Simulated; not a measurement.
# K_i (4-fold void) in K2PtC2 (P-3m1), charge +1

Wanted: the geometry of K_i (4-fold void) at charge +1 in K2PtC2 (P-3m1), and the states that it brings. We take a cell of 40 host atoms with 1 K put in.

Program: an electronic-structure code. Level of theory: plane-wave PAW DFT, LDA; relaxation and single points of a defect supercell at fixed charge in a uniform background. Results are calculated unless marked as measured.

## 1. The structure

The cell holds 41 atoms: 17 K, 8 Pt and 16 C. Its edges and angles: a = 9.944 Å, b = 9.944 Å, c = 10.318 Å, α = 90.0°, β = 90.0°, γ = 120.0°. It derives from K2PtC2 (space group P-3m1). Nearest the centre at fractional (0.348, 0.240, 0.344): K41 at 0.00 Å, K1 at 2.44 Å, C34 at 2.45 Å, Pt33 at 2.45 Å, K2 at 2.49 Å, K7 at 2.85 Å, K21 at 2.86 Å, C40 at 3.17 Å. The cell carries charge +1.

As a file:

```xyz
41
Lattice="9.9444 0.0000 0.0000 -4.9722 8.6121 0.0000 0.0000 0.0000 10.3180" Properties=species:S:1:pos:R:3 pbc="T T T"
K     0.0000    2.8707    3.9983
K     2.4861    1.4353    1.1607
Pt    0.0000    0.0000    2.5795
C     0.0000    0.0000    4.5265
C     0.0000    0.0000    0.6325
K     0.0000    2.8707    9.1573
K     2.4861    1.4353    6.3197
Pt    0.0000    0.0000    7.7385
C     0.0000    0.0000    9.6855
C     0.0000    0.0000    5.7914
K    -2.4861    7.1767    3.9983
K     0.0000    5.7414    1.1607
Pt   -2.4861    4.3060    2.5795
C    -2.4861    4.3060    4.5265
C    -2.4861    4.3060    0.6325
K    -2.4861    7.1767    9.1573
K     0.0000    5.7414    6.3197
Pt   -2.4861    4.3060    7.7385
C    -2.4861    4.3060    9.6855
C    -2.4861    4.3060    5.7914
K     4.9722    2.8707    3.9983
K     7.4583    1.4353    1.1607
Pt    4.9722    0.0000    2.5795
C     4.9722    0.0000    4.5265
C     4.9722    0.0000    0.6325
K     4.9722    2.8707    9.1573
K     7.4583    1.4353    6.3197
Pt    4.9722    0.0000    7.7385
C     4.9722    0.0000    9.6855
C     4.9722    0.0000    5.7914
K     2.4861    7.1767    3.9983
K     4.9722    5.7414    1.1607
Pt    2.4861    4.3060    2.5795
C     2.4861    4.3060    4.5265
C     2.4861    4.3060    0.6325
K     2.4861    7.1767    9.1573
K     4.9722    5.7414    6.3197
Pt    2.4861    4.3060    7.7385
C     2.4861    4.3060    9.6855
C     2.4861    4.3060    5.7914
K     2.2621    2.0673    3.5543
```

Screening for the image-charge correction: ε∞ = (3.57, 3.57, 16.94), ε0 = (5.69, 5.69, 25.27), computed on the host (DFPT, LDA).

The cell's shortest repeat is 9.9 Å.

## 2. Relaxation, LDA

Each atom starts 0.05 Å or so off its site in a random direction. Forces are taken at one point at (¼, ¼, ¼). The cell holds 1 electron fewer than the neutral one, with a uniform background that keeps it neutral on the whole.

File qp1.relax/input.yaml:

```yaml
crystal:
  lattice:
    - [4.97218275, 3.0e-08, 0.0]
    - [-2.4860914, 4.30603656, 0.0]
    - [0.0, 0.0, 5.15899584]
  atoms:
    - { symbol: K, position: [0.33333333, 0.66666667, 0.77501362] }
    - { symbol: K, position: [0.66666667, 0.33333333, 0.22498638] }
    - { symbol: Pt, position: [0.0, 0.0, 0.5] }
    - { symbol: C, position: [0.0, 0.0, 0.87740809] }
    - { symbol: C, position: [0.0, 0.0, 0.12259191] }
  supercell: [2, 2, 2]
  defects:
    - { interstitial: { symbol: K, position: [0.347501, 0.240046, 0.344472] } }
total_charge: 1
basis:
  ecutwfc: 420
  xc_grid: 2
hamiltonian:
  xc: lda
kpoints:
  mp_grid: { grid: [1, 1, 1], shift: [0.25, 0.25, 0.25] }
scf:
  occupations: { method: fixed }
  max_iter: 100
output:
  forces: true
  charged_corrections: { epsilon: [3.57, 3.57, 16.94], static_epsilon: [5.69, 5.69, 25.27] }
relax:
  f_tol: 0.02
  max_steps: 80
  random_displacement: { amplitude: 0.05, seed: 2983 }
checkpoint:
  write: "../qp1.relax.run"
  compress: false
  write_wavefunctions: true
  write_every: 100000
```

Command:

```
dft run input.yaml --threads 2 --pin off --max-ram 3768MiB --backend cpu --events-out ev --progress --plain --runs-dir out
```

Numbers of over 12 decimals in the logs are rounded to 6 here.

What it wrote:

```text
[... repeated set-up lines and file paths are left out, and long positions are rounded to six places ...]
Engine: dft, aarch64-unknown-linux-gnu
Pseudopotentials: kind: paw
Pseudopotential: K, paw, valence charge 9, recommended cutoff 420 eV (normal), K.paw
Pseudopotential: Pt, paw, valence charge 18, recommended cutoff 420 eV (normal), Pt.paw
Pseudopotential: C, paw, valence charge 4, recommended cutoff 420 eV (normal), C.paw
Functional definition: SPW92
  exchange = slater_x
  correlation = pw_c
Crystal: 41 atoms, lattice volume = 883.649 Å³
Basis set: ecut = 420 eV, 17219 PW (Γ), exchange–correlation on 144×144×144 points (8 copies of the dense FFT grid, shifted against one another)
Bands: 221, of which v1, the nominal top of the filled ones, is band 180 counted from 1 (179 counted from 0)
Symmetry: 1 space group operations
k-points: 1
Non-local potential: K, projectors of the file, l = 0: 3, l = 1: 2, l = 2: 2
Non-local potential: Pt, projectors of the file, l = 0: 3, l = 1: 2, l = 2: 2, l = 3: 1
Non-local potential: C, projectors of the file, l = 0: 2, l = 1: 2, l = 2: 1
PAW form: soft (Blöchl's): semilocal exchange-correlation on the pseudo side does not see the compensation charge
PAW frozen core: K, regenerated for the run's functional, and the local potential with it (the file was generated under x = pbe(κ = 0.804, μ = 0.219515), c = pbe(β = 0.066725))
PAW frozen core: Pt, regenerated for the run's functional, and the local potential with it (the file was generated under x = pbe(κ = 0.804, μ = 0.219515), c = pbe(β = 0.066725))
PAW frozen core: C, regenerated for the run's functional, and the local potential with it (the file was generated under x = pbe(κ = 0.804, μ = 0.219515), c = pbe(β = 0.066725))
PAW one-centre angular grid: K, 110 points (default); XC on 64 Gauss nodes
PAW one-centre angular grid: Pt, 590 points (default); XC on 64 Gauss nodes
PAW one-centre angular grid: C, 110 points (default); XC on 64 Gauss nodes
Initial density: superposition of atomic densities (neutral atoms scaled as one to the charged cell's electrons: chi_scale 0, normalization atom), corrected by the library's trained network
Initial wavefunctions: pseudopotential atomic-orbital guess
Functional: x = slater, c = lda
SCF iter   1: F=—  HF=-127290.207602 eV  |F-HF|=—  |Δ(HF+E_count)|=         —  Δρ=9.13e-3  dr2=1.04e0  ethr=1.77e-3  ⟨swp⟩=6.0  Hψ=650  notcnv=0  defer=38
preconditioner: auto → Resta (q_TF=auto, 2.349 Å⁻¹)  ε∞=4.0  [insulator: Δε(μ)=1.974 eV  Ē_g=11.745 eV  n_scr=210 (ndim 8)  ℏωp=20.2 eV  f_vac=0.124  ε∞_Penn≈4.0]
SCF iter   2: F=—  HF=-127289.974552 eV  |F-HF|=—  |Δ(HF+E_count)|=   2.33e-1  Δρ=3.92e-3  dr2=1.65e-1  ethr=2.90e-4  ⟨swp⟩=2.0  Hψ=314  notcnv=0  defer=39
SCF iter   3: F=—  HF=-127289.942892 eV  |F-HF|=—  |Δ(HF+E_count)|=   3.17e-2  Δρ=1.98e-3  dr2=3.47e-2  ethr=4.58e-5  ⟨swp⟩=3.0  Hψ=259  notcnv=0  defer=39
SCF iter   4: F=—  HF=-127289.934150 eV  |F-HF|=—  |Δ(HF+E_count)|=   8.74e-3  Δρ=8.14e-4  dr2=1.08e-2  ethr=9.65e-6  ⟨swp⟩=3.0  Hψ=260  notcnv=0  defer=39
SCF iter   5: F=—  HF=-127289.931308 eV  |F-HF|=—  |Δ(HF+E_count)|=   2.84e-3  Δρ=2.35e-4  dr2=1.15e-3  ethr=2.99e-6  ⟨swp⟩=3.0  Hψ=260  notcnv=0  defer=39
SCF iter   6: F=—  HF=-127289.930966 eV  |F-HF|=—  |Δ(HF+E_count)|=   3.42e-4  Δρ=1.09e-4  dr2=1.87e-4  ethr=3.19e-7  ⟨swp⟩=3.0  Hψ=349  notcnv=0  defer=39
SCF iter   7: F=—  HF=-127289.930947 eV  |F-HF|=—  |Δ(HF+E_count)|=   1.84e-5  Δρ=3.29e-5  dr2=1.88e-5  ethr=5.18e-8  ⟨swp⟩=2.0  Hψ=255  notcnv=0  defer=39
SCF iter   8: F=-127289.930945 eV  HF=-127289.930947 eV  |F-HF|=2.12e-6  |Δ(HF+E_count)|=   1.63e-7  Δρ=1.55e-5  dr2=4.10e-6  ethr=2.78e-9  ⟨swp⟩=4.0  Hψ=657  notcnv=0
SCF 1 converged in 8 iterations: F = -127289.930945 eV  dr2 = 4.10e-6
  greatest PAW one-centre occupation: 1.000 electrons in one spin orbital (limit 2), on the Pt atom at site 32 (counted from 0), in its partial waves of l = 0
relax step   1: F+E_penalty+E_count = -127289.93094496 eV  Δ(F+E_penalty+E_count) = +0.000e0 eV  max|allowed force component| = 4.792e0 eV/Å  Δτ_max = 0.0000 Å  (8 SCF iters, dr2 threshold 1.00e-5 eV, accepted)
[... the SCF cycles and remarks between the steps are left out from here to the last step ...]
relax step   2: F+E_penalty+E_count = -127292.10679431 eV  Δ(F+E_penalty+E_count) = -2.176e0 eV  max|allowed force component| = 1.750e0 eV/Å  Δτ_max = 0.1936 Å  (7 SCF iters, dr2 threshold 1.00e-4 eV, accepted)
relax step   3: F+E_penalty+E_count = -127292.72098970 eV  Δ(F+E_penalty+E_count) = -6.142e-1 eV  max|allowed force component| = 6.998e-1 eV/Å  Δτ_max = 0.1948 Å  (6 SCF iters, dr2 threshold 1.00e-4 eV, accepted)
relax step   4: F+E_penalty+E_count = -127292.97820746 eV  Δ(F+E_penalty+E_count) = -2.572e-1 eV  max|allowed force component| = 3.511e-1 eV/Å  Δτ_max = 0.1983 Å  (6 SCF iters, dr2 threshold 6.53e-5 eV, accepted)
relax step   5: F+E_penalty+E_count = -127293.02811706 eV  Δ(F+E_penalty+E_count) = -4.991e-2 eV  max|allowed force component| = 4.988e-2 eV/Å  Δτ_max = 0.1339 Å  (7 SCF iters, dr2 threshold 1.97e-5 eV, accepted)
SCF iter   1: F=—  HF=-127293.044196 eV  |F-HF|=—  |Δ(HF+E_count)|=         —  Δρ=2.82e-3  dr2=4.63e-2  ethr=9.06e-5  ⟨swp⟩=5.0  Hψ=452  notcnv=0  defer=39
SCF iter   2: F=—  HF=-127293.032514 eV  |F-HF|=—  |Δ(HF+E_count)|=   1.17e-2  Δρ=1.35e-3  dr2=6.48e-3  ethr=1.28e-5  ⟨swp⟩=2.0  Hψ=370  notcnv=0  defer=39
SCF iter   3: F=—  HF=-127293.030765 eV  |F-HF|=—  |Δ(HF+E_count)|=   1.75e-3  Δρ=5.07e-4  dr2=1.17e-3  ethr=1.80e-6  ⟨swp⟩=2.0  Hψ=351  notcnv=0  defer=36
SCF iter   4: F=—  HF=-127293.030496 eV  |F-HF|=—  |Δ(HF+E_count)|=   2.68e-4  Δρ=9.48e-5  dr2=1.34e-4  ethr=3.25e-7  ⟨swp⟩=3.0  Hψ=352  notcnv=0  defer=36
SCF iter   5: F=—  HF=-127293.030527 eV  |F-HF|=—  |Δ(HF+E_count)|=   3.03e-5  Δρ=4.38e-5  dr2=3.28e-5  ethr=3.74e-8  ⟨swp⟩=2.0  Hψ=257  notcnv=0  defer=36
SCF iter   6: F=—  HF=-127293.030417 eV  |F-HF|=—  |Δ(HF+E_count)|=   1.10e-4  Δρ=1.32e-5  dr2=2.59e-6  ethr=9.12e-9  ⟨swp⟩=2.0  Hψ=253  notcnv=0  defer=36
SCF iter   7: F=—  HF=-127293.030417 eV  |F-HF|=—  |Δ(HF+E_count)|=   1.63e-7  Δρ=5.28e-6  dr2=4.90e-7  ethr=7.19e-10  ⟨swp⟩=2.0  Hψ=315  notcnv=0  defer=36
SCF iter   8: F=—  HF=-127293.030417 eV  |F-HF|=—  |Δ(HF+E_count)|=   8.47e-9  Δρ=2.86e-6  dr2=1.38e-7  ethr=2.78e-11  ⟨swp⟩=5.0  Hψ=721  notcnv=0
SCF iter   9: F=-127293.030417 eV  HF=-127293.030417 eV  |F-HF|=3.59e-9  |Δ(HF+E_count)|=   1.12e-8  Δρ=8.24e-7  dr2=1.10e-8  ethr=2.78e-11  ⟨swp⟩=4.0  Hψ=646  notcnv=0
SCF 6 converged in 9 iterations: F = -127293.030417 eV  dr2 = 1.10e-8
relax step   6: F+E_penalty+E_count = -127293.03041676 eV  Δ(F+E_penalty+E_count) = -2.300e-3 eV  max|allowed force component| = 1.157e-2 eV/Å  Δτ_max = 0.0341 Å  (9 SCF iters, accepted)
NSCF: frozen V_eff on 1 k-points
the band table was solved once a step of the walk had ended and its energy, with any forces and stress, was formed, with the checks that follow a solve (995 applications of the Hamiltonian). They found nothing against the state; [...]
SCF converged after 9 iterations
Free energy (F): -127293.030417 eV
Harris-Foulkes:  -127293.030417 eV  (|F-HF|=3.59e-9)
Internal energy: -127293.030417 eV  (E = F + TS)
E sigma→0 (E₀):  -127293.030417 eV
Fermi energy:    5.898184 eV
--- Per-component energies (eV) ---
  E_band       = -4761.467097
  E_kinetic    = 10847.303357
  E_local      = -35560.889055  (includes V_loc(G=0)·N_el)
  E_nonlocal   = 2377.192840
  E_hartree    = 13359.397239
  E_xc         = -5095.743138
  E_vxc        = -6135.809747  (∫ρ·V_xc dr)
  E_paw        = -87516.529176  (= ΣΔE_a)
  E_vpaw       = -3008.060273  (= ΣTr[D̂ρ^β])
  E_aug_tail   = 0.001552  (compensation charges beyond the density's cutoff)
  E_ewald      = -25712.857810
  E_core_change = 9.093775  (= ΣΔE_core)
  E_smearing   = -0.000000  (= −TS)
  E_closure    = 0.000000  (closes the sum)
  E_deformation_potential = 13.830155  (in the stress; not in F)
  Σ components = -127293.030417   (vs F -127293.030417, Δ=0.00e0)
--- Forces (eV/Å), atoms counted from 1 ---
  atom   1  K     -0.00566156     0.00234493     0.00413418
  atom   2  K      0.00005531     0.00047218    -0.00370146
  atom   3  Pt     0.00087279    -0.00199093     0.00161395
  atom   4  C      0.00144672     0.00045961     0.00251071
  [... 2 atoms left out ...]
  atom   7  K     -0.00222746     0.00234482    -0.00023259
  [... 13 atoms left out ...]
  atom  21  K      0.00967366     0.00249823     0.00260149
  [... 11 atoms left out ...]
  atom  33  Pt    -0.00014913    -0.00107353    -0.00122553
  atom  34  C      0.00057189    -0.00492865     0.00118888
  [... 5 atoms left out ...]
  atom  40  C      0.00042276     0.00141494     0.00777637
  atom  41  K      0.00001148    -0.00252205     0.00193146
  max |Σ_I F_I| component: 1.78e-5 eV/Å
--- Charged-cell corrections in eV (Makov–Payne, q = +1.000 e, ε = [5.690, 5.690, 25.270]) ---
  F (periodic)     = -127293.030417  (uncorrected; the corrections below are reported, never added to it)
  E_corr1          = +0.196311  (monopole, q²α_M/2ε̄L, of the cell on which ε is isotropic)
  F Makov-Payne    = -127292.834106  (F + E_corr1; no measured alignment; for a localised charge, not one spread in a band: unchecked)
  no potential alignment in this run, which stands beside a crystal: run the host's input off dft write-host-input, and read the two finished runs by dft place-levels (neither reads a slab, a wire or a sheet, whose cell leaves a vacuum)
--- Band table (eV) ---
  k-point 0: bands = ["-91.0718", "-91.0717", "-91.0713", "-91.0343", [... 213 left out ...] "11.9319", "11.9665", "12.0158", "12.0641"]
--- Relaxed structure (6 steps of the walk, 6 accepted, 0 SCFs on fresh bases) ---
  F+E_penalty+E_count = -127293.03041676 eV   max|allowed force component| = 1.157e-2 eV/Å
  atoms:
    - { symbol: K, position: [0.156626, 0.345483, 0.393848] }
    - { symbol: K, position: [0.332847, 0.169005, 0.053454] }
    - { symbol: Pt, position: [0.004269, 0.004356, 0.249721] }
    - { symbol: C, position: [0.005423, 0.005110, 0.438732] }
    [... 2 atoms left out ...]
    - { symbol: K, position: [0.333525, 0.168157, 0.661679] }
    [... 13 atoms left out ...]
    - { symbol: K, position: [0.686598, 0.346330, 0.395404] }
    [... 11 atoms left out ...]
    - { symbol: Pt, position: [0.497736, 0.498134, 0.249966] }
    - { symbol: C, position: [0.496972, 0.496989, 0.438960] }
    [... 5 atoms left out ...]
    - { symbol: C, position: [0.496509, 0.495679, 0.562061] }
    - { symbol: K, position: [0.333826, 0.168595, 0.364076] }
```

Run time: 88 s. Hardware: 2 threads of Arm Neoverse V2, shared host; peak memory 1.3 GiB; 2.9 min of CPU time.

The steps of the relaxation:

```csv
step,energy less that of the first step (eV),largest force component (eV/Å)
1,0.0000,4.7918
2,-2.1758,1.7503
3,-2.7900,0.6998
4,-3.0473,0.3511
5,-3.0972,0.0499
6,-3.0995,0.0116
```

The atoms that moved most (Å, from the sites as typed, ahead of the random displacement, the mean shift of all atoms taken out):

```
atom      dx      dy      dz  length
 K41   0.226  -0.618   0.200   0.688
  K2  -0.010   0.018  -0.611   0.612
  K7   0.001   0.010   0.505   0.505
  K1  -0.154   0.102   0.063   0.195
 K21   0.140   0.109   0.079   0.195
 K11  -0.011  -0.156   0.081   0.176
  K6  -0.087   0.061   0.014   0.107
 K26   0.069   0.061   0.023   0.095
```

The largest force component ends at 0.0116 eV/Å, within the tolerance of 0.02 eV/Å. The energy fell by 3.10 eV, counted from the randomly displaced start.

Neighbours of K41 at the end:

| atom | distance (Å) |
| --- | --- |
| C24 | 2.919 |
| C4 | 2.931 |
| C34 | 2.932 |
| K21 | 3.055 |
| K11 | 3.058 |
| Pt23 | 3.063 |
| K1 | 3.065 |
| K7 | 3.071 |
| Pt33 | 3.073 |
| Pt3 | 3.074 |

(Part 1 of 2 ends here.)

[Logs are printed without paths, hosts, clocks, repeated set-up lines and the standing remarks that a program may print on its own settings, such as how far it seeks lower states.]

[Hosts, paths, dates, database ids (printed as entryN), source tags and the programs' standing remarks are cut or masked in the printed files.]

[A defect's name tells the site on which it was built; relaxed atoms can leave that site.]

[For some hosts the program warned that the k-mesh of the response run may be too coarse for force constants and the static dielectric constant; such warnings are not shown here.]
